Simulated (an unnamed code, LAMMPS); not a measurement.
**Hybrid functionals on amorphous In2O3 (395 atoms)**

Aim: see how levels and forces of amorphous In2O3 (395 atoms) change from semilocal to hybrid functionals, and at what cost.

Main program and level: unnamed code; Kohn-Sham DFT, PBE, PAW (set soft_1), plane waves.

## (1) The starting structure

The cell holds 395 atoms: 158 In and 237 O. Cell: a = 17.783 Å, b = 17.783 Å, c = 17.783 Å, α = 90.0°, β = 90.0°, γ = 90.0°. 395 atoms (158 Sc, 237 O) placed at random at 3.63 g/cm³, melted at 5000 K for 10 ps at fixed volume with the Morse and Coulomb pair potential with partial charges (Pedone, Malavasi, Menziani, Cormack and Segre, J. Phys. Chem. B 110, 11780 (2006)). Quenched from 5000 K to 300 K at 200 K/ps and fixed volume, held 10 ps at zero pressure, then minimised at fixed cell. Then Sc was replaced by In and the cell scaled by 1.038 (the potential has no terms for the new elements, so the cell is a start for a DFT relaxation).

What the set-up can't give: The quench rate of 200 K/ps far exceeds what a furnace or splat quench reaches, so expect more defects and frozen-in strain than in a real sample. The network of bonds at the start is that of the classical potential that made the cell, and needn't be the one that DFT or experiment would give. Only the Γ point is sampled, in a cell whose shortest periodic width is 18 Å.

## (2) The classical run that made the cell

A classical potential makes the cell.

This step: classical MD, Morse and Coulomb pair potential with partial charges (Pedone, Malavasi, Menziani, Cormack and Segre, J. Phys. Chem. B 110, 11780 (2006)) (LAMMPS 22 Jul 2025 - Update 4).

File in.lmp:

```
# melt-quench of Sc158O237
units metal
atom_style charge
boundary p p p
region box block 0 17.0829 0 17.0829 0 17.0829
create_box 2 box
mass 1 44.9559   # Sc
mass 2 15.9990   # O
create_atoms 1 random 158 161599 NULL overlap 1.5 maxtry 2000
create_atoms 2 random 237 161606 NULL overlap 1.5 maxtry 2000
pair_style hybrid/overlay pedone 5.5 coul/long 8.0
pair_coeff * * coul/long
pair_coeff 1 2 pedone 0.000333 3.144445 3.200000 2.6   # Sc-O
pair_coeff 2 2 pedone 0.042395 1.379316 3.618701 22   # O-O
set type 1 charge 1.8
set type 2 charge -1.2
kspace_style pppm 1.0e-4
neigh_modify delay 0 every 1 check yes
thermo_style custom step time temp pe press density
thermo_modify norm yes
timestep 0.002
thermo 100
min_style cg
minimize 1e-4 1e-4 200 2000
reset_timestep 0
velocity all create 5000 161600 mom yes dist gaussian
fix lim all nve/limit 0.05
fix lan all langevin 5000 5000 0.2 161601 zero yes
thermo 500
run 1000 post no
unfix lim
unfix lan
thermo 833
fix md all nvt temp 5000 5000 0.2
run 5000 post no
unfix md
thermo 1175
fix md all nvt temp 5000 300 0.2
run 11750 post no
unfix md
thermo 1666
fix md all npt temp 300 300 0.2 iso 0 0 2
run 5000 post no
unfix md
thermo 100
min_style cg
minimize 0 1e-3 2000 20000
write_dump all custom glass.dump id type xs ys zs modify sort id
```

Run with:

```bash
lmp -in in.lmp -log none -nocite
```

Numbers of over 12 decimals in the logs are rounded to 6 here.

The log of the run:

```text
LAMMPS (22 Jul 2025 - Update 4)
Created orthogonal box = (0 0 0) to (17.0829 17.0829 17.0829)
Created 158 atoms
Created 237 atoms
PPPM initialization ...
  G vector (1/distance) = 0.37838993
  grid = 18 18 18
  estimated relative force accuracy = 6.3718806e-05
   Step          Time           Temp          PotEng         Press         Density
         0   0              0              2.7264285      1520912.9      3.6289696
       100   0.2            0             -11.170155      59515.086      3.6289696
       113   0.226          0             -11.193286      49736.83       3.6289696
Minimization stats:
  Stopping criterion = energy tolerance
  Energy initial, next-to-last, final =
      2.72642851524697  -11.1922305818078   -11.193285666571
  Force two-norm initial, final = 730.37613 4.5552808
  Iterations, force evaluations = 113 138
   Step          Time           Temp          PotEng         Press         Density
         0   0              5000          -11.193286      104295.68      3.6289696
       500   1              2259.2958     -10.9166        102517.25      3.6289696
      1000   2              2280.6582     -10.917363      108541.95      3.6289696
[... 2 lines left out ...]
      1666   3.332          5260.8107     -10.477847      234863.76      3.6289696
      2499   4.998          4946.6148     -10.497971      224273.22      3.6289696
      3332   6.664          4890.8581     -10.526066      208831.38      3.6289696
      4165   8.33           4995.4305     -10.498551      219761.62      3.6289696
      4998   9.996          4978.6337     -10.51161       225455.71      3.6289696
[... 2 lines left out ...]
   Step          Time           Temp          PotEng         Press         Density
[... 12 lines left out ...]
   Step          Time           Temp          PotEng         Press         Density
[... 3 lines left out ...]
     21658   43.316         303.2836      -11.275582     -1235.8075      3.5792433
     22750   45.5           302.99989     -11.279096     -1242.6745      3.5976196
   Step          Time           Temp          PotEng         Press         Density
     22750   45.5           302.99989     -11.279097     -1243.6731      3.5976196
     22771   45.542         302.99989     -11.316277     -6667.1235      3.5976196
Minimization stats:
  Stopping criterion = linesearch alpha is zero
  Energy initial, next-to-last, final =
     -11.2790969053792  -11.3162766782313  -11.3162766782313
  Force two-norm initial, final = 22.460089 0.66064881
  Iterations, force evaluations = 21 71
```

## (3) Plane-wave single point

This run is the reference for what follows, at a cutoff of 420 eV.

File input.yaml:

```yaml
crystal:
  lattice:
    - [17.78341, 0.0, 0.0]
    - [0.0, 17.78341, 0.0]
    - [0.0, 0.0, 17.78341]
  atoms:
    - { symbol: In, position: [0.09653, 0.64274, 0.18872] }
    - { symbol: In, position: [0.33188, 0.27589, 0.52715] }
    - { symbol: In, position: [0.01836, 0.42431, 0.25043] }
    - { symbol: In, position: [0.8085, 0.45442, 0.30195] }
    - { symbol: In, position: [0.98443, 0.09254, 0.34818] }
    - { symbol: In, position: [0.01586, 0.57169, 0.98785] }
    - { symbol: In, position: [0.73299, 0.11212, 0.0797] }
    - { symbol: In, position: [0.64282, 0.11077, 0.58029] }
    - { symbol: In, position: [0.63278, 0.9279, 0.67108] }
    - { symbol: In, position: [0.30305, 0.3585, 0.30786] }
    - { symbol: In, position: [0.51959, 0.48883, 0.08555] }
    - { symbol: In, position: [0.40258, 0.58895, 0.7061] }
    - { symbol: In, position: [0.79303, 0.82344, 0.24064] }
    - { symbol: In, position: [0.61551, 0.90068, 0.44927] }
    - { symbol: In, position: [0.54878, 0.31305, 0.01831] }
    - { symbol: In, position: [0.24722, 0.27615, 0.12028] }
    - { symbol: In, position: [0.90841, 0.28478, 0.35584] }
    - { symbol: In, position: [0.22227, 0.47786, 0.17946] }
    - { symbol: In, position: [0.63106, 0.10051, 0.36555] }
    - { symbol: In, position: [0.08793, 0.65633, 0.84199] }
    - { symbol: In, position: [0.48511, 0.93534, 0.33786] }
    - { symbol: In, position: [0.80267, 0.13104, 0.45098] }
    - { symbol: In, position: [0.02068, 0.35812, 0.61823] }
    - { symbol: In, position: [0.9152, 0.51209, 0.59903] }
    - { symbol: In, position: [0.62671, 0.59119, 0.38294] }
    - { symbol: In, position: [0.84853, 0.37898, 0.1119] }
    - { symbol: In, position: [0.92498, 0.20309, 0.0058] }
    - { symbol: In, position: [0.11659, 0.92299, 0.40023] }
    - { symbol: In, position: [0.26746, 0.8937, 0.91386] }
    - { symbol: In, position: [0.56731, 0.63236, 0.7687] }
    - { symbol: In, position: [0.93784, 0.83215, 0.47209] }
    - { symbol: In, position: [0.43092, 0.58676, 0.40176] }
    [... 357 atom lines left out ...]
    - { symbol: O, position: [0.26884, 0.79041, 0.84203] }
    - { symbol: O, position: [0.59348, 0.04099, 0.6968] }
    - { symbol: O, position: [0.29152, 0.88398, 0.50163] }
    - { symbol: O, position: [0.0937, 0.88084, 0.60614] }
    - { symbol: O, position: [0.39771, 0.85516, 0.74715] }
    - { symbol: O, position: [0.46841, 0.58663, 0.16022] }
kpoints:
  mp_grid: { grid: [1, 1, 1] }
hamiltonian:
  xc: pbe
  pseudopotentials: { kind: paw, paw: { folder: soft_1 } }
scf:
  occupations: { method: gaussian, width: 0.025 }
output:
  forces: true
  stress: true
  populations: true
  dos:
    method: { smearing: { sigma: 0.08 } }
    de: 0.1
    projected: { site_lists: { In: [In], O: [O] } }
  eigenvalues: true
  write_density: true
  write_potential: true
  volumetric_format: npy
```

Run with:

```bash
dft run input.yaml --threads 32 --pin off --max-ram 143360MiB --backend cuda --events-out ev --progress --plain --runs-dir out
```

The log of the run:

```text
Engine: dft, aarch64-unknown-linux-gnu
Pseudopotentials: kind: paw
Pseudopotential: In, paw, valence charge 13, recommended cutoff 420 eV (normal), soft_1/In.paw
Pseudopotential: O, paw, valence charge 6, recommended cutoff 420 eV (normal), soft_1/O.paw
[... 5 lines on functional and potentials left out ...]
device memory: the entry about to start is reckoned to put 25.1 GiB on a device that reports 182.5 GiB free
GPU FFT provider: cuFFT
GPU libraries: cuBLAS 13.8.1, cuFFT 12.4.0, cuSOLVER 12.3.2
GPU matrix products: emulated (plane waves: as basis.precision tells), large ones in fixed point in workspaces of 1.00 GiB
Crystal: 395 atoms, lattice volume = 5623.998 Å³
Basis set: ecut = 420 eV, 110003 PW (Γ), exchange–correlation on 240×240×240 points (8 copies of the dense FFT grid, shifted against one another)
Bands: 2133, of which v1, the nominal top of the filled ones, is band 1738 counted from 1 (1737 counted from 0)
Symmetry: 1 space group operations
Space group: P1 (ITA 1), of the structure as read, at distance tolerance 1.8e-4 Å
k-points: 1
[... 5 lines on functional and potentials left out ...]
Initial density: superposition of atomic densities (chi_scale 0.1, normalization cell, long waves kept (reshape's long-wave potential 0.10 eV rms))
Initial wavefunctions: pseudopotential atomic-orbital guess
GPU buffer pool allocated for 1728000 grid points (all kernels)
GPU transforms: local potential and band sums: pruned to the plane-wave sphere, on 120×120×120
Functional: x = pbe(κ = 0.804, μ = 0.219515), c = pbe(β = 0.066725)
SCF iter   1: F=—  HF=-1018958.152462 eV  |F-HF|=—  |Δ(HF+E_count)|=         —  Δρ=6.22e-2  dr2=1.62e2  ethr=3.10e-3  ⟨swp⟩=6.0  Hψ=7895  notcnv=0
preconditioner: auto → Resta (q_TF=auto, 2.518 Å⁻¹)  ε∞=4.3  [insulator: Δε(μ)=0.338 eV  Ē_g=16.055 eV  σ=0.025 eV  W_gap=1.00  n_scr=1502 (ndim 8)  ℏωp=29.2 eV  f_vac=0.016  D(μ)=0.00/eV (n_scr^D=0)  ε∞_Penn≈4.3]
SCF iter   2: F=—  HF=-1018923.973023 eV  |F-HF|=—  |Δ(HF+E_count)|=    3.42e1  Δρ=3.12e-2  dr2=4.02e1  ethr=3.10e-3  ⟨swp⟩=3.0  Hψ=4198  notcnv=0  defer=388
preconditioner: auto → LDOS  [insulator: Δε(μ)=0.044 eV  Ē_g=15.737 eV  σ=0.025 eV  W_gap=0.78  n_scr=1502 (ndim 8)  ℏωp=29.2 eV  f_vac=0.021  D(μ)=42.17/eV (n_scr^D=146)  ε∞_Penn≈4.4  β→1.0]
SCF iter   3: F=—  HF=-1018917.606929 eV  |F-HF|=—  |Δ(HF+E_count)|=    6.37e0  Δρ=2.18e-2  dr2=3.26e1  ethr=1.16e-3  ⟨swp⟩=2.0  Hψ=3359  notcnv=0  defer=388
SCF iter   4: F=—  HF=-1018915.110394 eV  |F-HF|=—  |Δ(HF+E_count)|=    2.50e0  Δρ=5.49e-3  dr2=1.59e0  ethr=9.39e-4  ⟨swp⟩=2.0  Hψ=3489  notcnv=0  defer=388
SCF iter   5: F=—  HF=-1018915.173406 eV  |F-HF|=—  |Δ(HF+E_count)|=   6.30e-2  Δρ=4.57e-3  dr2=1.17e0  ethr=4.56e-5  ⟨swp⟩=2.0  Hψ=4197  notcnv=0  defer=388
SCF iter   6: F=—  HF=-1018914.990672 eV  |F-HF|=—  |Δ(HF+E_count)|=   1.83e-1  Δρ=1.19e-3  dr2=1.00e-1  ethr=3.37e-5  ⟨swp⟩=2.0  Hψ=3486  notcnv=0  defer=388
SCF iter   7: F=—  HF=-1018915.004291 eV  |F-HF|=—  |Δ(HF+E_count)|=   1.36e-2  Δρ=8.76e-4  dr2=6.76e-2  ethr=2.89e-6  ⟨swp⟩=2.0  Hψ=3482  notcnv=0  defer=388
SCF iter   8: F=—  HF=-1018915.015020 eV  |F-HF|=—  |Δ(HF+E_count)|=   1.07e-2  Δρ=6.44e-4  dr2=4.10e-2  ethr=1.94e-6  ⟨swp⟩=2.0  Hψ=3465  notcnv=0  defer=388
SCF iter   9: F=—  HF=-1018914.977295 eV  |F-HF|=—  |Δ(HF+E_count)|=   3.77e-2  Δρ=3.87e-4  dr2=1.49e-2  ethr=1.18e-6  ⟨swp⟩=2.0  Hψ=3460  notcnv=0  defer=388
SCF iter  10: F=—  HF=-1018914.988245 eV  |F-HF|=—  |Δ(HF+E_count)|=   1.10e-2  Δρ=3.93e-4  dr2=1.51e-2  ethr=4.30e-7  ⟨swp⟩=2.0  Hψ=3460  notcnv=0  defer=388
[...]
SCF iter  14: F=—  HF=-1018914.975607 eV  |F-HF|=—  |Δ(HF+E_count)|=   1.19e-2  Δρ=5.61e-5  dr2=2.99e-4  ethr=9.85e-8  ⟨swp⟩=2.0  Hψ=1753  notcnv=0  defer=388
SCF iter  15: F=—  HF=-1018914.987589 eV  |F-HF|=—  |Δ(HF+E_count)|=   1.20e-2  Δρ=3.14e-5  dr2=1.08e-4  ethr=8.60e-9  ⟨swp⟩=2.0  Hψ=3833  notcnv=0  defer=388
SCF iter  16: F=—  HF=-1018914.987578 eV  |F-HF|=—  |Δ(HF+E_count)|=   1.06e-5  Δρ=2.83e-5  dr2=7.64e-5  ethr=3.10e-9  ⟨swp⟩=2.0  Hψ=3285  notcnv=0  defer=388
SCF iter  17: F=—  HF=-1018914.987896 eV  |F-HF|=—  |Δ(HF+E_count)|=   3.18e-4  Δρ=1.86e-5  dr2=3.02e-5  ethr=2.20e-9  ⟨swp⟩=2.0  Hψ=3479  notcnv=0  defer=388
SCF iter  18: F=—  HF=-1018914.987896 eV  |F-HF|=—  |Δ(HF+E_count)|=   6.56e-7  Δρ=7.82e-6  dr2=5.97e-6  ethr=8.68e-10  ⟨swp⟩=2.0  Hψ=3479  notcnv=0  defer=388
SCF iter  19: F=—  HF=-1018914.987895 eV  |F-HF|=—  |Δ(HF+E_count)|=   3.51e-7  Δρ=4.33e-6  dr2=1.65e-6  ethr=1.72e-10  ⟨swp⟩=2.0  Hψ=3479  notcnv=0  defer=388
SCF iter  20: F=—  HF=-1018914.987895 eV  |F-HF|=—  |Δ(HF+E_count)|=   2.06e-7  Δρ=2.97e-6  dr2=7.70e-7  ethr=4.76e-11  ⟨swp⟩=2.0  Hψ=3479  notcnv=0  defer=388
SCF iter  21: F=—  HF=-1018914.987895 eV  |F-HF|=—  |Δ(HF+E_count)|=   3.38e-9  Δρ=1.75e-6  dr2=3.10e-7  ethr=2.22e-11  ⟨swp⟩=2.0  Hψ=3461  notcnv=0  defer=388
SCF iter  22: F=—  HF=-1018914.987895 eV  |F-HF|=—  |Δ(HF+E_count)|=   2.31e-8  Δρ=1.11e-6  dr2=1.30e-7  ethr=8.92e-12  ⟨swp⟩=2.0  Hψ=3461  notcnv=0  defer=388
SCF iter  23: F=-1018914.987895 eV  HF=-1018914.987895 eV  |F-HF|=5.52e-8  |Δ(HF+E_count)|=   1.26e-8  Δρ=8.83e-7  dr2=6.82e-8  ethr=2.88e-12  ⟨swp⟩=15.0  Hψ=14743  notcnv=0
SCF 1 converged in 23 iterations: F = -1018914.987895 eV  dr2 = 6.82e-8
  greatest PAW one-centre occupation: 0.991 electrons in one spin orbital (limit 2), on the In atom at site 40 (counted from 0), in its partial waves of l = 2
SCF converged after 23 iterations
Free energy (F): -1018914.987895 eV
Harris-Foulkes:  -1018914.987895 eV  (|F-HF|=5.52e-8)
Internal energy: -1018914.983860 eV  (E = F + TS)
E sigma→0 (E₀):  -1018914.985878 eV
Entropy (-TS):   -0.004035 eV (-0.010 meV/atom)
Fermi energy:    7.950768 eV
--- Per-component energies (eV) ---
  E_band       = -4191.261208
  E_kinetic    = 74390.491015
  E_local      = -251153.623233  (includes V_loc(G=0)·N_el)
  E_nonlocal   = 64444.536789
  E_hartree    = 99172.414124
  E_xc         = -39160.504562
  E_vxc        = -35322.938071  (∫ρ·V_xc dr)
  E_paw        = -704256.557539  (= ΣΔE_a)
  E_vpaw       = -54894.751923  (= ΣTr[D̂ρ^β])
  E_aug_tail   = 0.192440  (compensation charges beyond the density's cutoff)
  E_ewald      = -262351.932894
  E_smearing   = -0.004035  (= −TS)
  E_closure    = -0.000000  (closes the sum)
  Σ components = -1018914.987895   (vs F -1018914.987895, Δ=0.00e0)
--- Forces (eV/Å), atoms counted from 1 ---
[... 395 lines of forces left out ...]
  max |Σ_I F_I| component: 2.87e-5 eV/Å
--- Stress (GPa, compression-positive) ---
       -1.933043      -0.043899       0.008331
       -0.043899      -1.715884       0.002146
        0.008331       0.002146      -1.631843
  P = ⅓ Tr σ = -1.7603 GPa (-17.603 kbar)
--- Band table (eV) ---
[... left out ...]
--- Löwdin populations: 395 sites ---
  site symbol       q [e]
[... 395 lines, one an atom, left out ...]
  spilling = 0.003367 (of n_electrons = 3476.000000)
```

Wall time 9 s (1 × NVIDIA GB200 with 32 threads of Arm Neoverse V2, shared host); peak memory 3.5 GiB; 27 s of CPU time.

That memory is the host's; the program planned up to 25.1 GiB on the GPU. Forces of this run were stored rounded, and per-atom blocks of the log weren't kept.

Read from the output:

- free energy: -1018914.9879 eV
- free energy per atom: -2579.5316 eV/atom
- SCF cycles: 23
- pressure: -1.76 GPa
- r.m.s. force component: 0.2616 eV/Å
- longest force: 1.293 eV/Å
- Fermi energy: 7.951 eV
- levels partly filled by over 2 per cent: 2
- spilling of the projection: 0.003367

The r.m.s. force component of 0.26 eV/Å and the pressure of -1.8 GPa set the scale for the differences below.

## (4) Functional r2SCAN (500 eV)

The meta-GGA r2SCAN uses the kinetic energy density as well as the density and its gradient. Besides, the cutoff goes from 420 to 500 eV.

This step: Kohn-Sham DFT, r2SCAN, PAW (set soft_1), plane waves (unnamed code).

Changes to input.yaml since step 3:

```diff
@@ -10,3 +10,3 @@
 hamiltonian:
-  xc: pbe
+  xc: r2scan
   pseudopotentials: { kind: paw, paw: { folder: soft_1 } }
@@ -23,4 +23 @@
   eigenvalues: true
-  write_density: true
-  write_potential: true
-  volumetric_format: npy
```

The log of the run:

```text
[...]
GPU FFT provider: cuFFT
GPU libraries: cuBLAS 13.8.1, cuFFT 12.4.0, cuSOLVER 12.3.2
[...]
Crystal: 395 atoms, lattice volume = 5623.998 Å³
Basis set: ecut = 500 eV, 143065 PW (Γ), exchange–correlation on 540×540×540 points (64 copies of the dense FFT grid, shifted against one another)
Bands: 2133, of which v1, the nominal top of the filled ones, is band 1738 counted from 1 (1737 counted from 0)
Symmetry: 1 space group operations
[...]
k-points: 1
[...]
GPU buffer pool allocated for 2460375 grid points (all kernels)
[...]
SCF iter   1: F=—  HF=-1021494.274923 eV  |F-HF|=—  |Δ(HF+E_count)|=         —  Δρ=6.89e-2  dr2=2.02e2  dr2_τ=1.57e1  ethr=3.10e-3  ⟨swp⟩=6.0  Hψ=7972  notcnv=0  defer=6
[...]
SCF iter  13: F=—  HF=-1021463.541032 eV  |F-HF|=—  |Δ(HF+E_count)|=   1.54e-7  Δρ=1.70e-6  dr2=1.54e-7  dr2_τ=1.53e-8  ethr=2.88e-12  ⟨swp⟩=11.0  Hψ=10566  notcnv=0
SCF iter  14: F=-1021463.541032 eV  HF=-1021463.541032 eV  |F-HF|=3.38e-9  |Δ(HF+E_count)|=   2.07e-8  Δρ=4.13e-7  dr2=1.08e-8  dr2_τ=1.02e-9  ethr=2.88e-12  ⟨swp⟩=3.0  Hψ=5412  notcnv=0
SCF 1 converged in 14 iterations: F = -1021463.541032 eV  dr2 = 1.08e-8
[...]
SCF converged after 14 iterations
Free energy (F): -1021463.541032 eV
[...]
Internal energy: -1021463.541032 eV  (E = F + TS)
E sigma→0 (E₀):  -1021463.541032 eV
Fermi energy:    7.884449 eV
[...]
Σ components = -1021463.541032   (vs F -1021463.541032, Δ=0.00e0)
--- Forces (eV/Å), atoms counted from 1 ---
[... 395 lines of forces left out ...]
  max |Σ_I F_I| component: 1.42e-4 eV/Å
--- Stress (GPa, compression-positive) ---
       -7.718324      -0.005000       0.004754
       -0.005000      -7.416264      -0.023933
        0.004754      -0.023933      -7.280502
  P = ⅓ Tr σ = -7.4717 GPa (-74.717 kbar)
--- Band table (eV) ---
[... left out ...]
--- Löwdin populations: 395 sites ---
  site symbol       q [e]
[... 395 lines, one an atom, left out ...]
  spilling = 0.003700 (of n_electrons = 3476.000000)
```

It took 13 s on 1 × NVIDIA GB200 with 32 threads; peak memory 4.1 GiB; 35 s of CPU time.

That memory is the host's; the program planned up to 32.4 GiB on the GPU.

Forces differ from the reference by 62 meV/Å r.m.s., 24 % of their size; the pressure by -5.7 GPa. It took 13 s and 14 cycles; the reference's time can't be set against it, since the two runs asked for unlike analyses.

(Continued in part 2 of 3.)

[Logs are printed without paths, hosts, clocks, repeated set-up lines and the standing remarks that a program may print on its own settings, such as how far it seeks lower states.]

[Hosts, paths, dates, database ids (printed as entryN), source tags and the programs' standing remarks are cut or masked in the printed files.]
